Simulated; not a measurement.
# InAs (F-43m) under biaxial strain in the (001) plane

Aim: how do the optical modes of InAs (F-43m) shift and split under this strain?

Main program and level: unnamed code; DFT LDA, scalar-relativistic, plane waves, PAW; PAW set soft_1.

Report form: the programs' logs are mostly left out.

The database entry behind the starting cell differs from later determinations by our own check (about 0.4 % short), so it need not match the best structure at ambient conditions.

## Step 1: Starting point

The structure is cubic, space group F-43m (No. 216). Conventional cell: a = 6.036 Å, b = 6.036 Å, c = 6.036 Å, α = 90.00°, β = 90.00°, γ = 90.00°. Nearest to As lie 4 In at 2.61 Å. Nearest to In lie 4 As at 2.61 Å. Farther neighbours are not listed.

## Step 2: Bringing the structure to rest

Harmonic phonons are second derivatives at a point where the forces vanish, and they are wanted at zero stress, so atoms and cell are relaxed first.

Input file input.yaml:

```yaml
crystal:
  lattice:
    - [0.0, 3.018, 3.018]
    - [3.018, 0.0, 3.018]
    - [3.018, 3.018, 0.0]
  atoms:
    - { symbol: As, position: [0.75, 0.75, 0.75] }
    - { symbol: In, position: [0.0, 0.0, 0.0] }
kpoints:
  mp_grid: { grid: [12, 12, 12] }
hamiltonian:
  xc: lda
  pseudopotentials: { kind: paw, paw: { folder: soft_1 }, xc_functional: pbe }
scf:
  occupations: { method: gaussian, width: 0.1 }
output:
  forces: true
  stress: true
  eigenvalues: true
  write_density: true
  write_potential: true
  elf: true
  volumetric_format: npy
relax:
  adjacent_minimum: "off"
  f_tol: 0.005
  max_steps: 80
  cell: { stress_tol: 0.05 }
```

Started as:

```console
$ dft run input.yaml --threads 4 --pin off --max-ram 10240MiB --backend cpu --events-out ev --progress --plain --runs-dir out
```

Elapsed: 8.9 s, on 4 threads of Arm Neoverse V1, shared host; peak memory 0.42 GiB.

Step by step:

| step | energy less that of the first step (eV) | largest force component (eV/Å) | pressure (GPa) | volume (Å³) |
| --- | --- | --- | --- | --- |
| 1 | 0.0000 | 0.0000 | -0.30 | 54.98 |
| 2 | -0.0003 | 0.0000 | 0.11 | 54.60 |
| 3 | -0.0003 | 0.0000 | 0.00 | 54.70 |
| 4* | -0.0003 | 0.0000 | 0.00 | 54.70 |

Relaxation steps marked * repeat the geometry before them on a plane-wave basis chosen anew for their cell, so energy and pressure can jump there.

Forces are held to the 24 operations that the run works with; a distortion that breaks them can't arise in this run.

| conventional cell, symmetrised | before | after | change |
| --- | --- | --- | --- |
| a (Å) | 6.036 | 6.026 | -0.2 % |
| b (Å) | 6.036 | 6.026 | -0.2 % |
| c (Å) | 6.036 | 6.026 | -0.2 % |
| volume (Å³/atom) | 27.49 | 27.35 | -0.5 % |

Final coordinates:

```xyz
2
Lattice="0.0000 3.0129 3.0129 3.0129 0.0000 3.0129 3.0129 3.0129 0.0000" Properties=species:S:1:pos:R:3 pbc="T T T"
As    4.5194    4.5194    4.5194
In    0.0000    0.0000    0.0000
```

This step gave:

```yaml
pressure: -0.001516 GPa
volume_per_atom: 27.35 Å³
gap_on_the_k_mesh: 0 eV
```

ELF in the ac plane of a cell with a along [110], b along [-110] and c along [001] of the cube at fractional y = 0.000, with atoms of As and In within 0.2 Å of it. It is the smooth field of the valence electrons, not physical close to the nuclei.

Values, 9 rows by 16 columns, each cell a mean:
```
0.09 0.23 0.24 0.19 0.18 0.23 0.25 0.13 0.09 0.23 0.24 0.19 0.18 0.23 0.25 0.13
0.23 0.22 0.15 0.04 0.03 0.11 0.21 0.23 0.23 0.22 0.15 0.04 0.03 0.11 0.21 0.23
0.14 0.10 0.04 0.02 0.02 0.03 0.08 0.13 0.14 0.10 0.04 0.02 0.02 0.03 0.08 0.13
0.03 0.03 0.04 0.09 0.10 0.05 0.03 0.03 0.03 0.03 0.04 0.09 0.10 0.05 0.03 0.03
0.02 0.07 0.27 0.46 0.49 0.34 0.12 0.02 0.02 0.07 0.27 0.46 0.49 0.34 0.12 0.02
0.07 0.29 0.56 0.58 0.56 0.59 0.40 0.11 0.07 0.29 0.56 0.58 0.56 0.59 0.40 0.11
0.21 0.50 0.63 0.25 0.15 0.56 0.60 0.27 0.21 0.50 0.63 0.25 0.15 0.56 0.60 0.27
0.23 0.36 0.68 0.54 0.47 0.69 0.47 0.24 0.23 0.36 0.68 0.54 0.47 0.69 0.47 0.24
0.04 0.20 0.39 0.59 0.59 0.48 0.24 0.08 0.04 0.20 0.39 0.59 0.59 0.48 0.24 0.08
```
Columns run along a (8.5 Å), rows up along c (6.0 Å), edges of the conventional cell, whose origin can differ from the input's. Atoms in or near the plane, at fractional coordinates: As at (0.75, 0.25), As at (0.25, 0.25), In at (0.50, 0.00), In at (0.00, 0.00).

Valence density in the ac plane of a cell with a along [110], b along [-110] and c along [001] of the cube at fractional y = 0.000, with atoms of As and In within 0.2 Å of it. It is the smooth field of the valence electrons, not physical close to the nuclei.

Ten steps, logarithmic in the rise over the least value, from '_' (0 e/Å³) to '@' (33 e/Å³), each cell a mean:
```
**++--..__________::==****++--..__________::==**
==--..____________..::====--..____________..::==
....________________........________________....
________________________________________________
________________________________________________
________________________________________________
________________________________________________
________________________________________________
__________....____________________....__________
________..::::....______________..::::....______
______..::****==::..__________..::****==::..____
____....==@@@@##::..________....==@@@@##::..____
......::==%%@@**::............::==%%@@**::......
--::....::--==--::....::--::....::--==--::....::
**==::..............--++**==::..............--++
##**--..________..::++**##**--..________..::++**
```
Columns run along a (8.5 Å), rows up along c (6.0 Å), edges of the conventional cell, whose origin can differ from the input's. Atoms in or near the plane, at fractional coordinates: As at (0.75, 0.25), As at (0.25, 0.25), In at (0.50, 0.00), In at (0.00, 0.00).

Electrostatic potential energy in the ac plane of a cell with a along [110], b along [-110] and c along [001] of the cube at fractional y = 0.000, with atoms of As and In within 0.2 Å of it. With pseudopotentials it is smooth inside the atoms' cores, unlike the true potential.

Ten even steps from '_' (-30 eV) to '@' (12 eV), each cell a mean:
```
____--##@@@@@@@@%%++..______--##@@@@@@@@%%++..__
..::**%%@@@@@@@@@@##==....::**%%@@@@@@@@@@##==..
**##%%@@@@@@@@@@@@%%##****##%%@@@@@@@@@@@@%%##**
%%@@@@@@@@@@@@@@@@@@@@@@%%@@@@@@@@@@@@@@@@@@@@@@
@@@@@@@@@@@@@@@@@@@@@@@@@@@@@@@@@@@@@@@@@@@@@@@@
@@@@@@@@@@@@@@@@@@@@@@@@@@@@@@@@@@@@@@@@@@@@@@@@
@@@@@@@@@@@@@@@@@@@@@@@@@@@@@@@@@@@@@@@@@@@@@@@@
@@@@@@@@@@@@@@@@@@@@@@@@@@@@@@@@@@@@@@@@@@@@@@@@
@@@@@@@@@@%%%%@@@@@@@@@@@@@@@@@@@@%%%%@@@@@@@@@@
@@@@@@%%##++++**%%@@@@@@@@@@@@%%##++++**%%@@@@@@
@@@@@@##++##%%++**%%@@@@@@@@@@##++##%%++**%%@@@@
@@@@%%****@@@@%%++%%@@@@@@@@%%****@@@@%%++%%@@@@
%%%%%%**++@@@@##++%%%%%%%%%%%%**++@@@@##++%%%%%%
--++####++++**++**%%**==--++####++++**++**%%**==
__..==##%%##**##%%**::____..==##%%##**##%%**::__
____::##@@@@@@@@%%++________::##@@@@@@@@%%++____
```
Columns run along a (8.5 Å; values clipped at the 3rd and 97th percentile), rows up along c (6.0 Å), edges of the conventional cell, whose origin can differ from the input's. Atoms in or near the plane, at fractional coordinates: As at (0.75, 0.25), As at (0.25, 0.25), In at (0.50, 0.00), In at (0.00, 0.00).

In this step the volume went from 27.49 to 27.35 Å³/atom.

## Step 3: Tight relaxation

At this level the gap closes at Γ, and partly filled states there would soften the modes. So, after a tight relaxation on a Γ-centred mesh that is not shown, the volume is relaxed again on 12×12×12 points shifted off Γ, the mesh of all runs that follow.

Input file input.yaml:

```yaml
crystal:
  lattice:
    - [0.0, 3.0129116593, 3.0129116593]
    - [3.0129116593, 0.0, 3.0129116593]
    - [3.0129116593, 3.0129116593, 0.0]
  atoms:
    - { symbol: As, position: [0.75, 0.75, 0.75] }
    - { symbol: In, position: [0.0, 0.0, 0.0] }
kpoints:
  mp_grid: { grid: [12, 12, 12], shift: [0.5, 0.5, 0.5] }
hamiltonian:
  xc: lda
  pseudopotentials: { kind: paw, paw: { folder: soft_1 }, xc_functional: pbe }
scf:
  occupations: { method: gaussian, width: 0.015 }
output:
  forces: true
  stress: true
  eigenvalues: true
relax:
  adjacent_minimum: "off"
  f_tol: 0.001
  max_steps: 60
  cell: { stress_tol: 0.01, fix: [shape] }
```

The job ended after 16 s (4 threads; peak memory 0.51 GiB; 61 s of CPU time).

Little changed from the start: no atom moved by 0.005 Å and no cell edge by 0.1 %.

This step gave:

```
pressure          : 0.001819 GPa
gap on the k-mesh : 0.3625 eV
```

The largest force component left is 0.48 meV/Å and the pressure is 0.002 GPa, within the tolerances set. The cell now holds 27.35 Å³/atom.

## Step 4: Modes at rest

Phonons follow from the second derivative of the energy, found here by linear response.

The modes at rest are the reference of the series.

input.yaml, the sections that differ from step 3:

```yaml
crystal:
  lattice:
    - [0.0, 3.0127892334, 3.0127892334]
    - [3.0127892334, 0.0, 3.0127892334]
    - [3.0127892334, 3.0127892334, 0.0]
  atoms:
    - { symbol: As, position: [0.7499813554, 0.7499813554, 0.7499813554] }
    - { symbol: In, position: [1.86446e-05, 1.86446e-05, 1.86446e-05] }
output:
  eigenvalues: true
phonons:
  method: dfpt
# kpoints, hamiltonian, scf: as in step 3
# relax: removed
```

Wall time 41 s (4 threads); peak memory 1.5 GiB; 2.5 min of CPU time.

Numbers from this step:

- sum-rule residual before enforcement: 9.09e-5 eV/Å²
- highest optical mode at the zone centre (no LO-TO term): 215.3 cm⁻¹
- lowest optical zone-centre mode: 215.2 cm⁻¹

Patterns of degenerate modes are one choice out of their space. Modes at Γ, with each element's share of the kinetic energy:

| mode | frequency (cm⁻¹) | As % | In % |
| --- | --- | --- | --- |
| 1 | 0.0 | 39 | 61 |
| 2 | 0.0 | 39 | 61 |
| 3 | 0.0 | 39 | 61 |
| 4 | 215.2 | 61 | 39 |
| 5 | 215.2 | 61 | 39 |
| 6 | 215.3 | 61 | 39 |

Displacements in mode 5 (215.2 cm⁻¹), the largest set to 1:
```
As1 -0.16  1.00 -0.84
In2  0.10 -0.65  0.55
```

Displacements in mode 6 (215.3 cm⁻¹), the largest set to 1:
```
As1  1.00  1.00  1.00
In2 -0.65 -0.65 -0.65
```

Before it was imposed, the acoustic sum rule was missed by 9.1e-5 eV/Å². Small misses are needed for a sound result but don't prove that mesh and cutoff are converged. The lowest optical mode is real, 215 cm⁻¹.

## Step 5: Relaxation of a member: biaxial strain of +4 % in the (001) plane

The cell takes a biaxial strain of +4 % in the (001) plane. The strained lengths are held, while the rest of the cell and the atoms relax.

input.yaml, the sections that differ from step 4:

```yaml
crystal:
  lattice:
    - [0.0, 3.1333008026, 2.9077201936]
    - [3.1333008026, 0.0, 2.9077201936]
    - [3.1333008026, 3.1333008026, 0.0]
  atoms:
    - { symbol: As, position: [0.7499974237, 0.7499974237, 0.7499692846] }
    - { symbol: In, position: [2.5763e-06, 2.5763e-06, 3.07154e-05] }
  conventional_axes: [[-1, 1, 1], [1, -1, 1], [1, 1, -1]]
output:
  forces: true
  stress: true
  eigenvalues: true
relax:
  adjacent_minimum: "off"
  f_tol: 0.001
  max_steps: 60
  cell: { stress_tol: 0.01, fix: [a, b, angles] }
# kpoints, hamiltonian, scf: as in step 4
# phonons: removed
```

It took 53 s on 4 threads; peak memory 0.79 GiB; 3.5 min of CPU time.

Relaxation path:

| step | energy less that of the first step (eV) | largest force component (eV/Å) | pressure (GPa) | volume (Å³) |
| --- | --- | --- | --- | --- |
| 1 | 0.0000 | 0.0003 | -2.42 | 57.09 |
| 2 | -0.0019 | 0.0001 | -1.85 | 56.40 |
| 3 | -0.0019 | 0.0001 | -1.82 | 56.37 |
| 4* | -0.0018 | 0.0001 | -1.82 | 56.37 |

Relaxation steps marked * repeat the geometry before them on a plane-wave basis chosen anew for their cell, so energy and pressure can jump there.

The run keeps the 2 symmetry operations that it works with, so distortions that break them were not tested.

| conventional cell, symmetrised | before | after | change |
| --- | --- | --- | --- |
| a (Å) | 4.431 | 4.431 | -0.0 % |
| b (Å) | 4.431 | 4.431 | -0.0 % |
| c (Å) | 5.815 | 5.742 | -1.3 % |
| volume (Å³/atom) | 28.55 | 28.19 | -1.3 % |

Final coordinates:

```xyz
2
Lattice="0.0000 3.1333 2.8709 3.1333 0.0000 2.8709 3.1333 3.1333 0.0000" Properties=species:S:1:pos:R:3 pbc="T T T"
As    4.6999    4.6999    4.3064
In    0.0001    0.0001    0.0000
```

This step gave:

```yaml
pressure: -1.823 GPa
gap_on_the_k_mesh: 0.2820 eV
volume_per_atom: 28.19 Å³
```

The largest force component left is 0.057 meV/Å.

## Step 6: Zone-centre modes of the member: biaxial strain of +4 % in the (001) plane

The zone-centre modes follow for biaxial strain of +4 % in the (001) plane.

input.yaml, the sections that differ from step 5:

```yaml
crystal:
  lattice:
    - [0.0, 3.1333008026, 2.8709306537]
    - [3.1333008026, 0.0, 2.8709306537]
    - [3.1333008026, 3.1333008026, 0.0]
  atoms:
    - { symbol: As, position: [0.7500005898, 0.7500005898, 0.7499777022] }
    - { symbol: In, position: [-5.898e-07, -5.898e-07, 2.22978e-05] }
output:
  eigenvalues: true
phonons:
  method: dfpt
# kpoints, hamiltonian, scf: as in step 5
# relax: removed
```

Elapsed: 1.9 min, on 4 threads; peak memory 2.5 GiB; 7.1 min of CPU time.

This step gave:

- sum-rule residual before enforcement: 3.53e-5 eV/Å²
- highest optical mode at the zone centre (no LO-TO term): 206.4 cm⁻¹
- lowest optical zone-centre mode: 201.0 cm⁻¹

Patterns of degenerate modes are one choice out of their space. Modes at Γ, with each element's share of the kinetic energy:

| mode | frequency (cm⁻¹) | As % | In % |
| --- | --- | --- | --- |
| 1 | 0.0 | 39 | 61 |
| 2 | 0.0 | 39 | 61 |
| 3 | 0.0 | 39 | 61 |
| 4 | 201.0 | 61 | 39 |
| 5 | 206.2 | 61 | 39 |
| 6 | 206.4 | 61 | 39 |

Without the LO-TO term the lowest optical mode is real, 201 cm⁻¹, and the highest lies at 206.4 cm⁻¹.

Between step 4 and this run (strain 4 %) the value for the highest optical mode at the zone centre (no LO-TO term) moves from 215 cm⁻¹ to 206 cm⁻¹ (-4 %).

## Step 7: A member of the series: biaxial strain of -4 % in the (001) plane

The cell takes a biaxial strain of -4 % in the (001) plane. The strained lengths are held, while the rest of the cell and the atoms relax.

input.yaml, the sections that differ from step 6:

```yaml
crystal:
  lattice:
    - [0.0, 2.8922776641, 3.1131262409]
    - [2.8922776641, 0.0, 3.1131262409]
    - [2.8922776641, 2.8922776641, 0.0]
  atoms:
    - { symbol: As, position: [0.7499819283, 0.7499819283, 0.7500061863] }
    - { symbol: In, position: [1.80717e-05, 1.80717e-05, -6.1863e-06] }
  conventional_axes: [[-1, 1, 1], [1, -1, 1], [1, 1, -1]]
output:
  forces: true
  stress: true
  eigenvalues: true
relax:
  adjacent_minimum: "off"
  f_tol: 0.001
  max_steps: 60
  cell: { stress_tol: 0.01, fix: [a, b, angles] }
# kpoints, hamiltonian, scf: as in step 6
# phonons: removed
```

Run time: 51 s. Hardware: 4 threads; peak memory 0.75 GiB; 3.3 min of CPU time.

Step by step:

| step | energy less that of the first step (eV) | largest force component (eV/Å) | pressure (GPa) | volume (Å³) |
| --- | --- | --- | --- | --- |
| 1 | 0.0000 | 0.0002 | 3.17 | 52.08 |
| 2 | -0.0018 | 0.0003 | 2.27 | 52.70 |
| 3 | -0.0019 | 0.0000 | 2.37 | 52.63 |
| 4* | -0.0019 | 0.0000 | 2.37 | 52.63 |

Relaxation steps marked * repeat the geometry before them on a plane-wave basis chosen anew for their cell, so energy and pressure can jump there.

Forces are held to the 2 operations that the run works with; a distortion that breaks them can't arise in this run.

| conventional cell, symmetrised | before | after | change |
| --- | --- | --- | --- |
| a (Å) | 4.090 | 4.090 | +0.0 % |
| b (Å) | 4.090 | 4.090 | +0.0 % |
| c (Å) | 6.226 | 6.292 | +1.1 % |
| volume (Å³/atom) | 26.04 | 26.32 | +1.1 % |

The relaxed structure:

```
As In
1.0
     0.00000    2.89228    3.14583
     2.89228    0.00000    3.14583
     2.89228    2.89228    0.00000
As In
1 1
Direct
  0.74998 0.74998 0.75001
  0.00002 0.00002 0.99999
```

This step gave:

```yaml
pressure: 2.372 GPa
gap_on_the_k_mesh: 0.3164 eV
volume_per_atom: 26.32 Å³
```

The largest force component left is 0.0050 meV/Å.

## Step 8: Modes of this member: biaxial strain of -4 % in the (001) plane

The zone-centre modes follow for biaxial strain of -4 % in the (001) plane.

input.yaml, the sections that differ from step 7:

```yaml
crystal:
  lattice:
    - [0.0, 2.8922776641, 3.1458305663]
    - [2.8922776641, 0.0, 3.1458305663]
    - [2.8922776641, 2.8922776641, 0.0]
  atoms:
    - { symbol: As, position: [0.7499813173, 0.7499813173, 0.7500104148] }
    - { symbol: In, position: [1.86827e-05, 1.86827e-05, -1.04148e-05] }
output:
  eigenvalues: true
phonons:
  method: dfpt
# kpoints, hamiltonian, scf: as in step 7
# relax: removed
```

Elapsed: 1.8 min, on 4 threads; peak memory 2.4 GiB.

Numbers from this step:

```yaml
sum_rule_residual_before_enforcement: 1.01e-4 eV/Å²
highest_optical_mode_at_the_zone_centre_no_lo_to_term: 230.8 cm⁻¹
lowest_optical_zone_centre_mode: 221.1 cm⁻¹
```

Patterns of degenerate modes are one choice out of their space. The modes at Γ (shares of kinetic energy by element, %):

| mode | frequency (cm⁻¹) | As % | In % |
| --- | --- | --- | --- |
| 1 | 0.0 | 39 | 61 |
| 2 | 0.0 | 39 | 61 |
| 3 | 0.0 | 39 | 61 |
| 4 | 221.1 | 61 | 39 |
| 5 | 221.2 | 61 | 39 |
| 6 | 230.8 | 61 | 39 |

Without the LO-TO term the lowest optical mode is real, 221 cm⁻¹, and the highest lies at 230.8 cm⁻¹.

For the highest optical mode at the zone centre (no LO-TO term), step 4 gave 215 cm⁻¹; this run, with strain -4 %, gives 231 cm⁻¹ (+7 %).

## Step 9: All members side by side

The members are set side by side, also those not shown above.

Stress is positive in compression; energies are extrapolated to zero smearing, and E0 is that at rest; the edges not held and the atoms are relaxed in each cell; all runs use 12×12×12 k points and Gaussian smearing of 0.015 eV. State of the crystal along the series:

| strain (%) | in-plane stress (GPa) | free strain along [001] (%) | E - E0 (meV/atom) |
| --- | --- | --- | --- |
| -4 | 3.558 | 4.416 | 23.33 |
| -3 | 2.584 | 3.33 | 12.84 |
| -2 | 1.669 | 2.235 | 5.584 |
| -1 | 0.8083 | 1.125 | 1.367 |
| 0 | 0.001819 | 0 | 0 |
| 1 | -0.7559 | -1.138 | 1.299 |
| 2 | -1.461 | -2.303 | 5.082 |
| 3 | -2.122 | -3.487 | 11.17 |
| 4 | -2.734 | -4.708 | 19.4 |

Optical modes are counted from below at rest and tracked from member to member by their patterns, and modes that stay within 0.3 cm⁻¹ of each other stand once; labels, where given, are those at rest; the edges not held and the atoms are relaxed in each cell; all runs use 12×12×12 k points and Gaussian smearing of 0.015 eV. Optical modes along the series:

| strain (%) | optical mode 1, singlet (cm⁻¹) | optical mode 2, doublet (cm⁻¹) |
| --- | --- | --- |
| -4 | 230.8 | 221.2 |
| -3 | 226.8 | 220 |
| -2 | 222.9 | 218.6 |
| -1 | 219 | 217 |
| 0 | 215.2 | 215.2 |
| 1 | 211.6 | 213.2 |
| 2 | 208 | 211 |
| 3 | 204.5 | 208.7 |
| 4 | 201 | 206.2 |

Value and slope at zero strain of a cubic (a lower polynomial where under five rows exist) through the rows within 2 % of rest. Slopes at rest:

| mode | frequency (cm⁻¹) | shift per percent of strain (cm⁻¹) | shift per GPa of compressive stress (cm⁻¹) |
| --- | --- | --- | --- |
| optical mode 1, singlet | 215.2 | -3.74 | 4.78 |
| optical mode 2, doublet | 215.2 | -1.92 | 2.45 |

## Step 10: Results

| Quantity | Value |
| --- | --- |
| members | 9 |
| highest optical mode at the zone centre (no LO-TO term), at rest | 215.3 cm⁻¹ |
| biaxial modulus in the (001) plane | 78.2 GPa |
| optical mode 1, singlet, shift per percent | -3.74 cm⁻¹ |
| optical mode 2, doublet, shift per percent | -1.92 cm⁻¹ |

**Reading.** The stress changes by 0.78 GPa for each percent, a biaxial modulus of 78 GPa in the (001) plane. For each percent the free edge responds with -1.13 %. The strain lowers the symmetry: the level at 215.2 cm⁻¹ splits, into 230.8 and 221.2 cm⁻¹ at -4 %. The fastest shift in the table of slopes is -3.7 cm⁻¹ for each percent (optical mode 1, singlet), or 4.8 cm⁻¹ for each GPa of compressive stress. For small strain, the measured shift of a line that Raman or infrared light can see, divided by its slope, estimates the stress, if the state of stress is of this kind. These are harmonic frequencies at zero temperature: anharmonic shifts, linewidths and thermal expansion are left out. The PAW files were made for PBE; the program adapts parts of them to the functional of the run, but their partial waves stay those of PBE, an approximation that was not tested in this session. Only the zone centre was solved, so an instability at another wavevector cannot show here. The k mesh is shifted off Γ, so the gap on the mesh misses a band edge that lies there. The shift also lowers the symmetry that the program can use, which splits degenerate modes slightly; labels are left out.

[Logs are printed without paths, hosts, clocks, repeated set-up lines and the standing remarks that a program may print on its own settings, such as how far it seeks lower states.]

[Hosts, paths, dates, database ids (printed as entryN), source tags and the programs' standing remarks are cut or masked in the printed files.]
